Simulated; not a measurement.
# Bi_Mg in MgO (Fm-3m), charge 0, part 2 of 2

How does the lattice of MgO (Fm-3m) respond to Bi_Mg at charge 0, and which states lie at the filling edge? The model is a cell of 54 host atoms with 1 Mg taken out and 1 Bi put in.

Plane-wave PAW DFT, r2SCAN; relaxation and single points of a defect supercell.

So far: The structure; Relaxation, r2SCAN.

### Step 2. Relaxation, r2SCAN (continued)

Level of this step: plane-wave PAW DFT, r2SCAN; relaxation of all atoms of a defect supercell; PAW set soft_1.

Relaxation path:

```
step  energy less that of the first step (eV)  largest force component (eV/Å)
   1                                   0.0000                          5.4177
   2                                  -3.1390                          1.7980
   3                                  -3.7005                          1.1231
   4                                  -4.0185                          0.3041
   5                                  -3.5386                          1.5201
   6                                  -4.0642                          0.0391
   7                                  -4.0657                          0.0185
```

Relaxation step 5 was tried and not accepted.

The atoms that moved most (Å, from the sites as typed, ahead of the random displacement, the mean shift of all atoms taken out):

```
atom      dx      dy      dz  length
 O34   0.208  -0.078  -0.081   0.237
 O50  -0.080  -0.077   0.209   0.237
 O28   0.080   0.077  -0.209   0.236
 O46  -0.078   0.208  -0.077   0.235
 O44  -0.208   0.076   0.078   0.235
 O32   0.078  -0.207   0.077   0.235
Mg35   0.051   0.000  -0.051   0.072
Mg13  -0.051   0.000   0.051   0.072
```

The largest force component ends at 0.0185 eV/Å, within the tolerance of 0.02 eV/Å. The energy fell by 4.07 eV, counted from the randomly displaced start.

Neighbours of Bi51 at the end:

```
atom  distance (Å)
 O34         2.313
 O46         2.314
 O32         2.315
 O50         2.315
 O28         2.315
 O44         2.316
Mg53         2.999
Mg39         2.999
Mg15         2.999
Mg33         3.000
Mg49         3.002
Mg45         3.002
Mg21         3.045
Mg47         3.045
Mg37         3.046
Mg35         3.046
```

### Step 3. Levels and charges at this geometry

Defect states can disperse in a cell of this size, so the energy is taken again at a 2×2×2 shifted mesh, on the relaxed structure. This run also reports how far each state near the gap is spread, and the spin density at the nuclei.

The sampling is now a 2×2×2 shifted mesh.

q0_M1.point/input.yaml reads:

```yaml
crystal:
  checkpoint: "../q0_M1.relax.run"
  host: checkpoint
basis:
  ecutwfc: 500
  xc_grid: 2
hamiltonian:
  xc: r2scan
  pseudopotentials: { kind: paw, paw: { folder: soft_1 } }
kpoints:
  mp_grid: { grid: [2, 2, 2], shift: [0.5, 0.5, 0.5] }
magnetization:
  spin_polarized: true
  initial_magnetization: 1
  spin_locking: { lock_magnetization: hard }
scf:
  occupations: { method: fermi_dirac, width: 0.01 }
  max_iter: 100
output:
  forces: true
  eigenvalues: true
  charged_corrections:
    epsilon: 3.24
    static_epsilon: 10.37
    defect_position: [0.666667, 0.666667, 0.333333]
  eigenstates: { localisation: true }
  populations: true
  efg: {}
checkpoint:
  read: "../q0_M1.relax.run"
  write: "../q0_M1.point.run"
  compress: false
  write_wavefunctions: false
  write_every: 100000
```

Run with:

```
> dft run input.yaml --threads 4 --pin off --max-ram 7536MiB --backend cpu --events-out ev --progress --plain --runs-dir out
```

Numbers of over 12 decimals in the logs are rounded to 6 here.

The log of the run:

```text
[...]
crystal.checkpoint: the structure is that of <dir>, a `relax` run, at its step 7: its result, under r2scan at a charge of 0 e; 54 atoms read, 0 with a starting moment; crystal.structure_sha256 for this input is
Bi: output.efg is read without spin–orbit coupling, which moves field gradients at and beside such atoms by some per cent and up to a factor of two; PAW files take it under magnetization.noncollinear and magnetization.spin_orbit
[...]
Crystal: 54 atoms, lattice volume = 502.776 Å³
Basis set: ecut = 500 eV, 12675 PW (Γ), exchange–correlation on 144×144×144 points (8 copies of the dense FFT grid, shifted against one another)
Bands: 273, of which v1, the nominal top of the filled ones, is band 219 counted from 1 (218 counted from 0)
Symmetry: 1 space group operations
[...]
k-points: 4 of 8 (time reversal used)
[...]
Stability of the state it starts from, as read at its close in the collinear treatment: not read, because the mixer in use, unlike msr1, does not test its closes by its own steps (another_mixer); its run was given moments
Starting moments: Σ|m| = 1 μB on 54 of 54 sites; this step starts from the density that it was given
[...]
SCF iter   9: F=-77931.277007 eV  HF=-77931.277007 eV  |F-HF|=1.63e-9  |Δ(HF+E_count)|=   1.30e-8  Δρ=1.40e-6 (↑1.40e-6 ↓1.38e-6)  dr2=2.49e-8  dr2_τ=4.47e-10  dr2_m=2.72e-10  M=1.000 μB ∫|m|=1.114 μB  ethr=2.29e-11  ⟨swp⟩=7.2  Hψ=8079  notcnv=0
SCF 1 converged in 9 iterations: F = -77931.277007 eV  dr2 = 2.49e-8
[...]
this state was not tested for a lower state beside it, because the mixer in use, unlike msr1, does not test its closes by its own steps (another_mixer; see scf.mixing.algorithm and scf.lower_state_search)
SCF converged after 9 iterations
Magnetization: 1.0000 μB (219.0000 up, 218.0000 down)
Absolute magnetization: 1.1178 μB (∫|ρ↑−ρ↓|, with the PAW one-centre terms)
[...]
Per-site moments (μB) at R_I (Å): [(0.000862532, 0.800295), (0.00288471, 0.848910), (0.000202273, 0.864341), [... 51 left out ...]
Free energy (F): -77931.277007 eV
[...]
Internal energy: -77931.277007 eV  (E = F + TS)
E sigma→0 (E₀):  -77931.277007 eV
Fermi energy:    13.807460 (↑ 13.911759, ↓ 12.060136) eV
[...]
--- Forces (eV/Å), atoms counted from 1 ---
  atom   1  Mg     0.00214823     0.00974516    -0.02487402
  atom   2  O     -0.00321095     0.00154245    -0.00368724
  [... 25 atoms left out ...]
  atom  28  O      0.00414352     0.01583389    -0.15245418
  [... 3 atoms left out ...]
  atom  32  O      0.00933026    -0.14789132     0.01313333
  atom  33  Mg    -0.01593185     0.02295167     0.02639489
  atom  34  O      0.15868385    -0.01149748    -0.00462524
  [... 9 atoms left out ...]
  atom  44  O     -0.15245922     0.02024557     0.01295362
  atom  45  Mg     0.04081618    -0.01449285     0.03354572
  atom  46  O     -0.01285565     0.14444714    -0.01876631
  [... 3 atoms left out ...]
  atom  50  O     -0.00606609    -0.01956461     0.14632428
  atom  51  Bi    -0.01092339     0.00251712     0.00573050
  [... 1 atom left out ...]
  atom  53  Mg    -0.03042543    -0.03439532     0.01966493
  [... 1 atom left out ...]
  max |Σ_I F_I| component: 1.09e-2 eV/Å
--- PAW observables at the nuclei: V_zz in 10²¹ V/m², potentials from the cell's mean, atoms counted from 1 ---
  [... 54 lines on atoms farther from the defect left out ...]
  atom  28  O  V_zz =    -2.091638   η = 0.0231   by run symmetry: allowed
            electrostatic potential = -625.355403 V   contact ρ = 2155.012180 e/Å³   contact ρ_s (e/Å³): all electrons +0.895832, valence +0.967957
  [... 6 lines on atoms farther from the defect left out ...]
  atom  32  O  V_zz =    -2.066186   η = 0.0299   by run symmetry: allowed
[...]
atom  33  Mg V_zz =    -0.583070   η = 0.8545   by run symmetry: allowed
[...]
atom  34  O  V_zz =    -2.091430   η = 0.0227   by run symmetry: allowed
[...]
atom  44  O  V_zz =    -2.089090   η = 0.0251   by run symmetry: allowed
[...]
atom  45  Mg V_zz =    -0.612416   η = 0.8006   by run symmetry: allowed
[...]
atom  46  O  V_zz =    -2.069890   η = 0.0319   by run symmetry: allowed
[...]
atom  50  O  V_zz =    -2.090655   η = 0.0293   by run symmetry: allowed
[...]
atom  51  Bi V_zz =  -142.044795   η = 0.0006   by run symmetry: allowed
[...]
atom  53  Mg V_zz =    -0.590403   η = 0.8391   by run symmetry: allowed
[...]
--- Band table (eV; the first three rows and the last of 8) ---
[...]
[... further k-points left out ...]
--- Löwdin populations: 54 sites ---
  site symbol       q [e]    m [muB]
     0     Mg      8.4306     0.0009
     1      O      7.4290     0.0021
  [... 25 atoms left out ...]
    27      O      7.3107     0.0508
  [... 3 atoms left out ...]
    31      O      7.3102     0.0497
    32     Mg      8.4350     0.0041
    33      O      7.3101     0.0508
  [... 9 atoms left out ...]
    43      O      7.3111     0.0505
    44     Mg      8.4351     0.0042
    45      O      7.3099     0.0497
  [... 3 atoms left out ...]
    49      O      7.3107     0.0507
    50     Bi     14.2347     0.5883
  [... 1 atom left out ...]
    52     Mg      8.4351     0.0042
  [... 1 atom left out ...]
  spilling = 0.008485 (of n_electrons = 437.000000)
```

The job ended after 2.7 min (4 threads of Arm Neoverse V1, shared host; peak memory 3.9 GiB; 10 min of CPU time).

In the SCF lines HF is the Harris–Foulkes energy and dr2 the Hartree energy of the density residual, in eV; the loop may stop once dr2 is under the threshold and the program's other checks hold. Hψ counts applications of the Hamiltonian.

Under r2SCAN at a 2×2×2 shifted mesh the largest force component on this structure is 0.16 eV/Å, so it isn't at rest in these settings.

States next to the filling edge at the first k-point, on the run's own zero (eigenstates.tsv). The participation number counts the atoms that a state is spread over, of 54; bands count from 0.

```
spin  band  energy (eV)  occupation  participation  largest share on  share
down   212        7.807        1.00           23.3               O30   0.07
down   213        7.965        1.00           19.9               O32   0.09
down   214        7.968        1.00           19.4               O12   0.09
down   215        8.198        1.00           28.9               O42   0.05
down   216        8.199        1.00           28.9               O12   0.05
down   217        9.630        1.00            8.4              Bi51   0.21
down   218       14.238        0.00           14.6              Bi51   0.21
down   219       14.783        0.00            7.7              Bi51   0.30
down   220       14.794        0.00            7.7              Bi51   0.30
down   221       14.866        0.00           39.9              Bi51   0.09
down   222       16.567        0.00           49.3               O52   0.03
  up   213        7.919        1.00           25.5               O24   0.07
  up   214        7.920        1.00           25.0               O12   0.08
  up   215        8.172        1.00           29.1               O42   0.05
  up   216        8.173        1.00           29.1               O12   0.05
  up   217        9.352        1.00            8.7              Bi51   0.19
  up   218       13.159        1.00            8.1              Bi51   0.30
  up   219       14.579        0.00            7.5              Bi51   0.31
  up   220       14.593        0.00            7.5              Bi51   0.31
  up   221       14.736        0.00           52.3                O6   0.03
  up   222       16.523        0.00           48.4               O52   0.03
  up   223       16.918        0.00           45.3               O52   0.04
```

Under r2SCAN at the first k-point of a 2×2×2 shifted mesh, the highest filled state is spin up, spread over 8 of 54 atoms, and the lowest empty one, 1.08 eV above it, is spin down, spread over 15 of 54 atoms.

Valence electrons by atom (Löwdin), nearest atoms first, with the excess over far atoms of the same element, which can also hold differences between inequivalent host sites (the log counts sites from 0):

```
atom  distance from the centre (Å)  electrons  excess
Bi51                          0.00     14.235       -
 O28                          2.31      7.311  -0.117
 O34                          2.31      7.310  -0.118
 O32                          2.31      7.310  -0.118
 O46                          2.31      7.310  -0.118
 O44                          2.32      7.311  -0.117
 O50                          2.32      7.311  -0.117
Mg33                          3.00      8.435   0.001
```

The largest moments in the atoms' spheres: Bi51 0.10, O34 0.05, O28 0.05, O50 0.05, O44 0.05, O46 0.05 μB.

Contact couplings A = (2/3) μ0 ge μB gN μN ρs / (2S h), for each element's most abundant magnetic isotope:

```
atom  isotope  distance from the centre (Å)  contact spin density (e/Å³)  A (MHz)
Bi51    209Bi                          0.00                        -18.1  -1962.8
 O28      17O                          2.31                        0.896    -80.5
 O50      17O                          2.32                        0.894    -80.3
 O34      17O                          2.31                        0.894    -80.3
 O44      17O                          2.32                        0.891    -80.0
 O32      17O                          2.31                        0.873    -78.4
 O46      17O                          2.31                        0.873    -78.4
 O52      17O                          3.62                        0.239    -21.4
 O26      17O                          3.61                        0.233    -20.9
 O18      17O                          4.70                       0.0548     -4.9
```

From the caveats of place-levels on the r2SCAN run of this state at a 2×2×2 shifted mesh, each cut to its opening words:

- charge 0 (1 μB): its alignment with the host at atomic sites is doubtful: the cell is too small to show whether the defect's potential has decayed: take a larger one
- charge 0 (1 μB): flagged: stability check not made

### Step 4. What came out

| Property | Result |
| --- | --- |
| charge | 0 |
| total moment | 1.00 μB, locked in the input |
| energy gained in the first finished relaxation of this state as set up | 4.07 eV, from the randomly displaced start |
| largest displacement from the ideal sites | 0.24 Å |
| neighbours of Bi51 | O 2.31, O 2.31, O 2.31, O 2.32, O 2.32, O 2.32 Å |
| move of Bi51 off its site | 0.00 Å |
| highest filled state at the first k-point | spin up, spread over 8 of 54 atoms |
| lowest empty state at the first k-point | 1.08 eV above it, spin down, spread over 15 of 54 atoms |

At charge 0 the cell relaxes by 4.07 eV from its start (a figure that depends in part on that start) in its first finished relaxation; after the last one (r2SCAN) atoms stand up to 0.24 Å from the ideal sites; at the first k-point the highest filled state is spread over 8 of 54 atoms and the lowest empty one lies 1.08 eV above it. place-levels (r2SCAN) holds charge 0 at 1 μB, and puts (+1/0) at 5.37 eV and (0/−1) at 5.86 eV above the valence top, with a gap of 5.68 eV. The energy fell by 4.066 eV from the randomly displaced start; against the sites as typed, O34 ends farthest off, by 0.24 Å, once the mean shift is taken out. What this leaves open: the images are only 8.9 Å apart; r2SCAN makes the gap too small and tends to spread out bound carriers; spin–orbit coupling, which can matter with heavy atoms, is left out; force components of up to 0.16 eV/Å remain in a run at the final settings.

[Logs are printed without paths, hosts, clocks, repeated set-up lines and the standing remarks that a program may print on its own settings, such as how far it seeks lower states.]

[Hosts, paths, dates, database ids (printed as entryN), source tags and the programs' standing remarks are cut or masked in the printed files.]

[A defect's name tells the site on which it was built; relaxed atoms can leave that site.]

[For some hosts the program warned that the k-mesh of the response run may be too coarse for force constants and the static dielectric constant; such warnings are not shown here.]
